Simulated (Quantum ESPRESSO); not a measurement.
# Simulated XPS, UPS and emission spectra of RbNO3, part 7 of 16

What would valence photoemission of RbNO3 look like, and what sets its shape?

Quantum ESPRESSO 7.5; DFT, PBEsol, plane waves, ultrasoft GBRV pseudopotentials, scalar-relativistic (the session's first sound run).

So far. Step 5 (The base run: bands): The path shows a direct gap of 3.02 eV (valence top at T, conduction bottom at T). Step 6 (With spin–orbit coupling: self-consistent run): The run ends at a pressure of -1.89 GPa, with forces up to 0.58 eV/Å.

## (8) Projected DOS and spectra

Level of this step: DFT, PBEsol, plane waves, norm-conserving PseudoDojo pseudopotentials, with spin-orbit coupling (Quantum ESPRESSO).

projwfc.x splits the states by atom and shell, which the spectra need, since each shell has its own cross section.

projwfc.in

```
&projwfc
  prefix = 'pes'
  outdir = './tmp'
  filpdos = 'pes'
  ngauss = 0
  degauss = 0.00588
  DeltaE = 0.05
  Emin = -26.0
  Emax = 16.0
/
```

Run with:

```sh
OMP_NUM_THREADS=1 mpirun -n 4 projwfc.x -nk 4 -in projwfc.in > projwfc.out
```

Output:

```text
[banner, memory and clock lines left out]
Program PROJWFC v.7.5 starts

          URL

     ./tmp/pes.save/

     IMPORTANT: XC functional enforced from input :
     Exchange-correlation= PBESOL
                           (   1   4  10   8   0   0   0)
     Any further DFT definition will be discarded
     Please, verify this is what you really want

     G-vector sticks info

     Gaussian broadening (read from input): ngauss,degauss=   0    0.005880

     Calling projwave ....

  Problem Sizes
  natomwfc =           42
  nbnd     =           60
  nkstot   =          116
  npwx     =         8394
  nkb      =          120

     Atomic states used for projection
     (read from pseudopotential files):

     state #   1: atom   1 (Rb ), wfc  1 (l=0 j=0.5 m_j=-0.5)
     state #   2: atom   1 (Rb ), wfc  1 (l=0 j=0.5 m_j= 0.5)
     state #   3: atom   1 (Rb ), wfc  2 (l=1 j=1.5 m_j=-1.5)
     state #   4: atom   1 (Rb ), wfc  2 (l=1 j=1.5 m_j=-0.5)
     state #   5: atom   1 (Rb ), wfc  2 (l=1 j=1.5 m_j= 0.5)
     state #   6: atom   1 (Rb ), wfc  2 (l=1 j=1.5 m_j= 1.5)
     state #   7: atom   1 (Rb ), wfc  3 (l=1 j=0.5 m_j=-0.5)
     state #   8: atom   1 (Rb ), wfc  3 (l=1 j=0.5 m_j= 0.5)
     state #   9: atom   1 (Rb ), wfc  4 (l=0 j=0.5 m_j=-0.5)
     state #  10: atom   1 (Rb ), wfc  4 (l=0 j=0.5 m_j= 0.5)
     state #  11: atom   2 (O  ), wfc  1 (l=0 j=0.5 m_j=-0.5)
     state #  12: atom   2 (O  ), wfc  1 (l=0 j=0.5 m_j= 0.5)
     state #  13: atom   2 (O  ), wfc  2 (l=1 j=1.5 m_j=-1.5)
     state #  14: atom   2 (O  ), wfc  2 (l=1 j=1.5 m_j=-0.5)
     state #  15: atom   2 (O  ), wfc  2 (l=1 j=1.5 m_j= 0.5)
     state #  16: atom   2 (O  ), wfc  2 (l=1 j=1.5 m_j= 1.5)
     state #  17: atom   2 (O  ), wfc  3 (l=1 j=0.5 m_j=-0.5)
     state #  18: atom   2 (O  ), wfc  3 (l=1 j=0.5 m_j= 0.5)
     state #  19: atom   3 (O  ), wfc  1 (l=0 j=0.5 m_j=-0.5)
     state #  20: atom   3 (O  ), wfc  1 (l=0 j=0.5 m_j= 0.5)
     state #  21: atom   3 (O  ), wfc  2 (l=1 j=1.5 m_j=-1.5)
     state #  22: atom   3 (O  ), wfc  2 (l=1 j=1.5 m_j=-0.5)
     state #  23: atom   3 (O  ), wfc  2 (l=1 j=1.5 m_j= 0.5)
     state #  24: atom   3 (O  ), wfc  2 (l=1 j=1.5 m_j= 1.5)
     state #  25: atom   3 (O  ), wfc  3 (l=1 j=0.5 m_j=-0.5)
     state #  26: atom   3 (O  ), wfc  3 (l=1 j=0.5 m_j= 0.5)
     state #  27: atom   4 (O  ), wfc  1 (l=0 j=0.5 m_j=-0.5)
     state #  28: atom   4 (O  ), wfc  1 (l=0 j=0.5 m_j= 0.5)
     state #  29: atom   4 (O  ), wfc  2 (l=1 j=1.5 m_j=-1.5)
     state #  30: atom   4 (O  ), wfc  2 (l=1 j=1.5 m_j=-0.5)
     state #  31: atom   4 (O  ), wfc  2 (l=1 j=1.5 m_j= 0.5)
     state #  32: atom   4 (O  ), wfc  2 (l=1 j=1.5 m_j= 1.5)
     state #  33: atom   4 (O  ), wfc  3 (l=1 j=0.5 m_j=-0.5)
     state #  34: atom   4 (O  ), wfc  3 (l=1 j=0.5 m_j= 0.5)
     state #  35: atom   5 (N  ), wfc  1 (l=0 j=0.5 m_j=-0.5)
     state #  36: atom   5 (N  ), wfc  1 (l=0 j=0.5 m_j= 0.5)
     state #  37: atom   5 (N  ), wfc  2 (l=1 j=1.5 m_j=-1.5)
     state #  38: atom   5 (N  ), wfc  2 (l=1 j=1.5 m_j=-0.5)
     state #  39: atom   5 (N  ), wfc  2 (l=1 j=1.5 m_j= 0.5)
     state #  40: atom   5 (N  ), wfc  2 (l=1 j=1.5 m_j= 1.5)
     state #  41: atom   5 (N  ), wfc  3 (l=1 j=0.5 m_j=-0.5)
     state #  42: atom   5 (N  ), wfc  3 (l=1 j=0.5 m_j= 0.5)

 k =   0.0000000000  0.0000000000  0.0000000000
==== e(   1) =   -23.99544 eV ====
     psi = 0.193*[#  35]+0.193*[#  36]+0.058*[#  11]+0.058*[#  12]+0.058*[#  19]
          +0.058*[#  20]+0.058*[#  27]+0.058*[#  28]+0.040*[#   9]+0.040*[#  10]
          +0.013*[#  13]+0.013*[#  16]+0.013*[#  21]+0.013*[#  24]+0.013*[#  29]
          +0.013*[#  32]+0.010*[#   1]+0.010*[#   2]+0.009*[#  17]+0.009*[#  18]
          +0.009*[#  25]+0.009*[#  26]+0.009*[#  33]+0.009*[#  34]+0.004*[#  14]
          +0.004*[#  15]+0.004*[#  22]+0.004*[#  23]+0.004*[#  30]+0.004*[#  31]

    |psi|^2 = 0.990
==== e(   2) =   -23.99544 eV ====
     psi = 0.193*[#  35]+0.193*[#  36]+0.058*[#  11]+0.058*[#  12]+0.058*[#  19]
          +0.058*[#  20]+0.058*[#  27]+0.058*[#  28]+0.040*[#   9]+0.040*[#  10]
          +0.013*[#  13]+0.013*[#  16]+0.013*[#  21]+0.013*[#  24]+0.013*[#  29]
          +0.013*[#  32]+0.010*[#   1]+0.010*[#   2]+0.009*[#  17]+0.009*[#  18]
          +0.009*[#  25]+0.009*[#  26]+0.009*[#  33]+0.009*[#  34]+0.004*[#  14]
          +0.004*[#  15]+0.004*[#  22]+0.004*[#  23]+0.004*[#  30]+0.004*[#  31]

    |psi|^2 = 0.990
==== e(   3) =   -22.98697 eV ====
     psi = 0.480*[#   1]+0.480*[#   2]+0.006*[#  35]+0.006*[#  36]+0.005*[#   9]
          +0.005*[#  10]+0.001*[#  11]+0.001*[#  12]+0.001*[#  19]+0.001*[#  20]
          +0.001*[#  27]+0.001*[#  28]
    |psi|^2 = 1.000
==== e(   4) =   -22.98697 eV ====
     psi = 0.480*[#   1]+0.480*[#   2]+0.006*[#  35]+0.006*[#  36]+0.005*[#   9]
          +0.005*[#  10]+0.001*[#  11]+0.001*[#  12]+0.001*[#  19]+0.001*[#  20]
          +0.001*[#  27]+0.001*[#  28]
    |psi|^2 = 1.000
==== e(   5) =   -18.44585 eV ====
     psi = 0.116*[#  41]+0.116*[#  42]+0.099*[#  11]+0.099*[#  12]+0.099*[#  19]
          +0.099*[#  20]+0.099*[#  27]+0.099*[#  28]+0.058*[#  38]+0.058*[#  39]
          +0.007*[#  13]+0.007*[#  16]+0.007*[#  21]+0.007*[#  24]+0.007*[#  29]
          +0.007*[#  32]+0.001*[#  17]+0.001*[#  18]+0.001*[#  25]+0.001*[#  26]
          +0.001*[#  33]+0.001*[#  34]
    |psi|^2 = 0.991
==== e(   6) =   -18.44585 eV ====
     psi = 0.116*[#  41]+0.116*[#  42]+0.099*[#  11]+0.099*[#  12]+0.099*[#  19]
          +0.099*[#  20]+0.099*[#  27]+0.099*[#  28]+0.058*[#  38]+0.058*[#  39]
[...]
+0.001*[#  33]+0.001*[#  34]
    |psi|^2 = 0.991
==== e(   7) =   -18.44347 eV ====
     psi = 0.173*[#  37]+0.173*[#  40]+0.099*[#  11]+0.099*[#  12]+0.099*[#  19]
[...]
+0.002*[#  32]
    |psi|^2 = 0.991
==== e(   8) =   -18.44347 eV ====
     psi = 0.173*[#  37]+0.173*[#  40]+0.099*[#  11]+0.099*[#  12]+0.099*[#  19]
[...]
+0.002*[#  32]
    |psi|^2 = 0.991
==== e(   9) =    -8.10768 eV ====
     psi = 0.064*[#   7]+0.064*[#   8]+0.059*[#  11]+0.059*[#  12]+0.059*[#  19]
[...]
+0.009*[#  30]+0.009*[#  31]+0.002*[#   1]+0.002*[#   2]
    |psi|^2 = 0.996
==== e(  10) =    -8.10768 eV ====
     psi = 0.064*[#   7]+0.064*[#   8]+0.059*[#  11]+0.059*[#  12]+0.059*[#  19]
[...]
+0.009*[#  30]+0.009*[#  31]+0.002*[#   1]+0.002*[#   2]
    |psi|^2 = 0.996
==== e(  11) =    -7.66186 eV ====
     psi = 0.427*[#   7]+0.427*[#   8]+0.009*[#  11]+0.009*[#  12]+0.009*[#  19]
[...]
+0.003*[#  32]
    |psi|^2 = 0.999
==== e(  12) =    -7.66186 eV ====
[...]
+0.002*[#   4]+0.002*[#   5]
[...]
+0.002*[#   4]+0.002*[#   5]
[...]
+0.002*[#  24]+0.002*[#  29]+0.002*[#  32]
[...]
+0.002*[#  24]+0.002*[#  29]+0.002*[#  32]
[...]
+0.032*[#  26]+0.032*[#  33]+0.032*[#  34]
[...]
+0.032*[#  26]+0.032*[#  33]+0.032*[#  34]
[...]
+0.028*[#  23]+0.028*[#  30]+0.028*[#  31]
[...]
+0.028*[#  23]+0.028*[#  30]+0.028*[#  31]
[...]
+0.033*[#  34]
[...]
+0.033*[#  34]
[...]
+0.006*[#  35]+0.006*[#  36]
[...]
+0.006*[#  35]+0.006*[#  36]
[...]
+0.002*[#  32]
[...]
+0.002*[#  32]
[...]
+0.001*[#  33]+0.001*[#  34]
[...]
+0.001*[#  33]+0.001*[#  34]
[...]
+0.003*[#  20]+0.003*[#  27]+0.003*[#  28]
[...]
+0.003*[#  20]+0.003*[#  27]+0.003*[#  28]
[...]
+0.001*[#  34]
[...]
+0.001*[#  34]
[...]
+0.001*[#  34]
[...]
+0.001*[#  34]
[...]
+0.002*[#  30]+0.002*[#  31]
[...]
+0.002*[#  30]+0.002*[#  31]
[...]
+0.001*[#  23]+0.001*[#  30]+0.001*[#  31]
[...]
+0.001*[#  23]+0.001*[#  30]+0.001*[#  31]
[...]
+0.004*[#  32]
[...]
+0.004*[#  32]
[...]
+0.001*[#  25]+0.001*[#  26]+0.001*[#  33]+0.001*[#  34]
[...]
+0.001*[#  25]+0.001*[#  26]+0.001*[#  33]+0.001*[#  34]
[...]
k =   0.0000000000 -0.0972842472  0.0457697893
[...]
+0.001*[#  27]+0.001*[#  28]
[...]
+0.001*[#  27]+0.001*[#  28]
[...]
+0.001*[#  25]+0.001*[#  26]+0.001*[#  33]+0.001*[#  34]
[...]
+0.001*[#  25]+0.001*[#  26]+0.001*[#  33]+0.001*[#  34]
[...]
+0.002*[#  38]+0.002*[#  39]
[...]
+0.001*[#  22]+0.001*[#  23]+0.001*[#  30]+0.001*[#  31]
[...]
+0.001*[#  25]+0.001*[#  26]+0.001*[#  33]+0.001*[#  34]
[...]
+0.003*[#   4]+0.003*[#   5]+0.002*[#   7]+0.002*[#   8]
[...]
+0.002*[#   3]+0.002*[#   6]+0.001*[#   4]+0.001*[#   5]
[...]
+0.002*[#   4]+0.002*[#   5]+0.001*[#   3]+0.001*[#   6]
[...]
+0.005*[#  30]+0.005*[#  31]
[...]
+0.001*[#   4]+0.001*[#   5]+0.001*[#   9]+0.001*[#  10]
[...]
+0.002*[#   4]+0.002*[#   5]+0.001*[#   9]+0.001*[#  10]
[...]
+0.003*[#  30]+0.003*[#  31]+0.003*[#   9]+0.003*[#  10]
[...]
+0.003*[#  30]+0.003*[#  31]+0.003*[#   9]+0.003*[#  10]
[...]
+0.001*[#  19]+0.001*[#  20]+0.001*[#  27]+0.001*[#  28]
[...]
k =   0.0000000000 -0.1945684943  0.0915395785
[...]
psi = 0.002*[#  37]+0.002*[#  40]+0.001*[#  41]+0.001*[#  42]
[...]
psi = 0.002*[#  37]+0.002*[#  40]+0.001*[#  41]+0.001*[#  42]
[...]
k =   0.0000000000 -0.2918527415  0.1373093678
[...]
+0.024*[#  34]+0.014*[#   4]+0.014*[#   5]
[...]
+0.006*[#  10]+0.001*[#   3]+0.001*[#   6]
[...]
+0.006*[#  10]+0.004*[#   3]+0.004*[#   6]
[...]
+0.070*[#  32]+0.057*[#
[... cut ...]
[...]
+0.028*[#  23]+0.028*[#  30]+0.028*[#  31]
[...]
+0.029*[#  23]+0.029*[#  30]+0.029*[#  31]
[...]
+0.028*[#  26]+0.028*[#  33]+0.028*[#  34]
[...]
+0.031*[#  26]+0.031*[#  33]+0.031*[#  34]
[...]
+0.003*[#  41]+0.003*[#  42]+0.003*[#   1]+0.003*[#   2]
[...]
+0.001*[#   2]
[...]
+0.003*[#  27]+0.003*[#  28]
[...]
+0.002*[#  39]
[...]
+0.002*[#  39]
[...]
+0.001*[#  42]
[...]
+0.001*[#  19]+0.001*[#  20]+0.001*[#  27]+0.001*[#  28]
[...]
+0.004*[#  30]+0.004*[#  31]+0.003*[#   9]+0.003*[#  10]
[...]
+0.003*[#  30]+0.003*[#  31]+0.003*[#   9]+0.003*[#  10]
[...]
+0.001*[#  30]+0.001*[#  31]
[...]
+0.002*[#  38]+0.002*[#  39]
[...]
+0.001*[#   9]+0.001*[#  10]
[...]
+0.001*[#  29]+0.001*[#  32]
[...]
+0.001*[#  28]
[...]
+0.001*[#  27]+0.001*[#  28]
[...]
+0.001*[#  30]+0.001*[#  31]
[...]
+0.006*[#  30]+0.006*[#  31]+0.001*[#  35]+0.001*[#  36]
[...]
+0.005*[#  30]+0.005*[#  31]+0.001*[#  35]+0.001*[#  36]
[...]
k =   0.7582556647  0.4377791122 -0.2746187356
[...]
psi = 0.213*[#  35]+0.213*[#  36]+0.066*[#  11]+0.066*[#  12]+0.066*[#  19]
[...]
+0.005*[#  31]
[...]
psi = 0.213*[#  35]+0.213*[#  36]+0.066*[#  11]+0.066*[#  12]+0.066*[#  19]
[...]
+0.004*[#  31]
    |psi|^2 = 0.988
==== e(   3) =   -22.99988 eV ====
     psi = 0.485*[#   1]+0.485*[#   2]+0.013*[#   9]+0.013*[#  10]
    |psi|^2 = 1.000
==== e(   4) =   -22.99988 eV ====
     psi = 0.485*[#   1]+0.485*[#   2]+0.013*[#   9]+0.013*[#  10]
    |psi|^2 = 1.000
==== e(   5) =   -18.45636 eV ====
     psi = 0.115*[#  41]+0.115*[#  42]+0.098*[#  11]+0.098*[#  12]+0.098*[#  19]
[...]
+0.001*[#  25]+0.001*[#  26]+0.001*[#  33]+0.001*[#  34]
    |psi|^2 = 0.990
==== e(   6) =   -18.45634 eV ====
     psi = 0.115*[#  41]+0.115*[#  42]+0.098*[#  11]+0.098*[#  12]+0.098*[#  19]
[...]
+0.001*[#  25]+0.001*[#  26]+0.001*[#  33]+0.001*[#  34]
    |psi|^2 = 0.990
==== e(   7) =   -18.45400 eV ====
     psi = 0.172*[#  37]+0.172*[#  40]+0.098*[#  11]+0.098*[#  12]+0.098*[#  19]
[...]
+0.002*[#  32]
    |psi|^2 = 0.990
==== e(   8) =   -18.45400 eV ====
     psi = 0.172*[#  37]+0.172*[#  40]+0.098*[#  11]+0.098*[#  12]+0.098*[#  19]
[...]
+0.005*[#  25]+0.005*[#  26]+0.005*[#  33]+0.005*[#  34]+0.002*[#  14]
          +0.002*[#  15]+0.002*[#  22]+0.002*[#  23]+0.002*[#  30]+0.002*[#  31]
          +0.002*[#  13]+0.002*[#  16]+0.002*[#  21]+0.002*[#  24]+0.002*[#  29]
          +0.002*[#  32]+0.001*[#  41]+0.001*[#  42]
    |psi|^2 = 0.990
==== e(   9) =    -8.42558 eV ====
     psi = 0.134*[#   7]+0.134*[#   8]+0.052*[#  11]+0.052*[#  12]+0.052*[#  19]
          +0.052*[#  20]+0.052*[#  27]+0.052*[#  28]+0.048*[#   4]+0.048*[#   5]
          +0.031*[#  35]+0.031*[#  36]+0.021*[#  13]+0.021*[#  16]+0.021*[#  21]
          +0.021*[#  24]+0.021*[#  29]+0.021*[#  32]+0.013*[#  17]+0.013*[#  18]
          +0.013*[#  25]+0.013*[#  26]+0.013*[#  33]+0.013*[#  34]+0.008*[#  14]
          +0.008*[#  15]+0.008*[#  22]+0.008*[#  23]+0.008*[#  30]+0.008*[#  31]
          +0.003*[#   9]+0.003*[#  10]
    |psi|^2 = 0.993
==== e(  10) =    -8.42058 eV ====
     psi = 0.129*[#   7]+0.129*[#   8]+0.053*[#  11]+0.053*[#  12]+0.053*[#  19]
```

Run time: 5.3 s. Hardware: 4 MPI ranks of Arm Neoverse V1, shared host.

Numbers from this step:

| Quantity | Value |
| --- | --- |
| gap from the DOS mesh | 2.993 eV |
| share of occupied states in no projected shell | 0.0061 of the occupied states in the window |

Side by side:

| quantity | this run | base run | difference |
| --- | --- | --- | --- |
| gap from the DOS mesh (eV) | 2.993 | 3.023 | -0.0300 |

The two runs differ clearly in the gap from the DOS mesh: 2.99 eV against 3.02 eV.

(Part 7 of 16 ends here.)

[Logs are printed without paths, hosts, clocks, repeated set-up lines and the standing remarks that a program may print on its own settings, such as how far it seeks lower states.]

[Hosts, paths, dates, database ids (printed as entryN), source tags and the programs' standing remarks are cut or masked in the printed files.]

[Maps of the electrostatic potential energy from the unnamed code leave out the sawtooth potential of an applied field or a dipole correction, so their vacuum need not be flat; work functions include it.]

[Peak lists hold at most the 14 tallest peaks of each spectrum; further lines can be left out.]
